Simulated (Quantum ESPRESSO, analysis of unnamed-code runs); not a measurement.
Computed results, one entry a study.

**SiO2 (P3_221):H_O (+1), modes by finite differences (Quantum ESPRESSO)**

The cell holds 72 atoms: 24 Si, 47 O and 1 H. Cell: a = 10.045 Å, b = 10.045 Å, c = 11.021 Å, α = 90.0°, β = 90.0°, γ = 120.0°. It derives from SiO2. Nearest the centre at fractional (0.293, 0.421, 0.436): H5 at 0.20 Å, Si21 at 1.70 Å, Si11 at 1.73 Å, O25 at 2.44 Å, O15 at 2.57 Å, O17 at 2.57 Å, O27 at 2.61 Å, O4 at 2.62 Å. The cell carries charge +1.

| Item | Value |
| --- | --- |
| method | Quantum ESPRESSO plane-wave DFT, PBE, GBRV 1.5 PBE potentials; relaxation of all atoms of a defect supercell at fixed charge in a uniform background (and 2 further levels or steps) |
| program | Quantum ESPRESSO 7.5 and analysis of the unnamed code runs 0.2.0 |
| settings of one run | cutoff 612.256 eV, 197 bands, valence H: 1.0, O: 6.0, Si: 4.0 e, potential kinds H: us, O: us, Si: us |
| cost | 49 runs, 1.5 h in all on 4 MPI ranks of Arm Neoverse N1, shared host (the runs of this entry) |
| notes | The cell carries charge +1 in a uniform background. The program’s warnings: negative rho. Limits: harmonic modes at zero temperature, one cell at the zone centre, and PBE’s own bond lengths, which move frequencies by a few per cent; hydrogen in a bridge or a short hydrogen bond is strongly anharmonic, and modes on the outer displaced atoms depend on the cut. |
| atoms displaced | 8 |
| highest modes | 1718, 1135, 1129, 1104 cm⁻¹ |
| highest mode lies on | H5, share 0.97 |

The highest mode lies at 1718 cm⁻¹, with a share of 0.97 on H5. In the relaxed cell the nearest neighbours of H5 are Si11 at 1.66 Å, Si21 at 1.70 Å and O7 at 2.52 Å.

[Hosts, paths, dates, database ids (printed as entryN), source tags and the programs' standing remarks are cut or masked in the printed files.]
